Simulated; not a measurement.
# Calculated records

```
Si3NiP4: unfolded bands
1.0
    -2.57990    2.57990    5.17500
     2.57990   -2.57990    5.17500
     2.57990    2.57990   -5.17500
Ni P Si
1 4 3
Direct
  0.00000 0.00000 0.00000
  0.36140 0.36140 0.48560
  0.12420 0.63860 0.00000
  0.87580 0.87580 0.51440
  0.63860 0.12420 0.00000
  0.75000 0.25000 0.50000
  0.25000 0.75000 0.50000
  0.50000 0.50000 0.00000
# method: DFT, LDA, plane-wave PAW, default files, scalar-relativistic
# program: unnamed code
# settings: cutoff 420 eV, 8×8×8 k-mesh, Fermi-Dirac occupations, smearing width 0.02 eV, collinear spin, photon energies (21.2, 60, 150, 1486.7, 5950) eV, gaussian fwhm 0.2 eV, lorentzian fwhm at zero 0.05 eV, lorentzian slope 0.03 eV per eV, sample temperature 300 K, light linear, analyser angle 10 deg from the beam (unpolarised) or the polarisation (linear), emission gaussian fwhm 0.8 eV, DOS k mesh 10×10×10, DOS method tetrahedron, spectral half width 0.2 eV, supercell matrix ([1, -2, 1], [1, 0, 1], [-2, 1, 0]), paw, starting moments 1 0 0 0 0 0 0 0 μB
# cost: 1 run, 30 s in all on 4 threads of Intel Xeon 6975P-C (Granite Rapids), shared host (the runs of this entry)
# notes: The program’s warnings: seeded moment not kept. Semilocal Kohn–Sham gaps are too small.
# least gap of the main run, on its meshes and path: 0.29 eV
# valence top among the solved points: 0.00 eV, weight 0.51 at (0.00, 0.00, 0.00) of the small cell's zone
# conduction bottom among the solved points: 0.29 eV, weight 0.61 at (0.67, 0.00, 0.67) of the small cell's zone
# weight of the stored levels near the edges (6 eV each way at most) held by levels of under half a state: 56 %, in 26.1 levels a point
# strongest listed peak within 13 eV of the zero, at 1486.7 eV: 1.9 eV binding, mostly Ni 3d
# strongest listed peak within 13 eV of the zero, at 21.2 eV: 3.2 eV binding, mostly P 3p
# Ni 3d centre of the filled part: -2.27 eV (9.0 states an atom)
```

[Logs are printed without paths, hosts, clocks, repeated set-up lines and the standing remarks that a program may print on its own settings, such as how far it seeks lower states.]

[Hosts, paths, dates, database ids (printed as entryN), source tags and the programs' standing remarks are cut or masked in the printed files.]

[Maps of the electrostatic potential energy from the program leave out the sawtooth potential of an applied field or a dipole correction, so their vacuum need not be flat; work functions include it.]
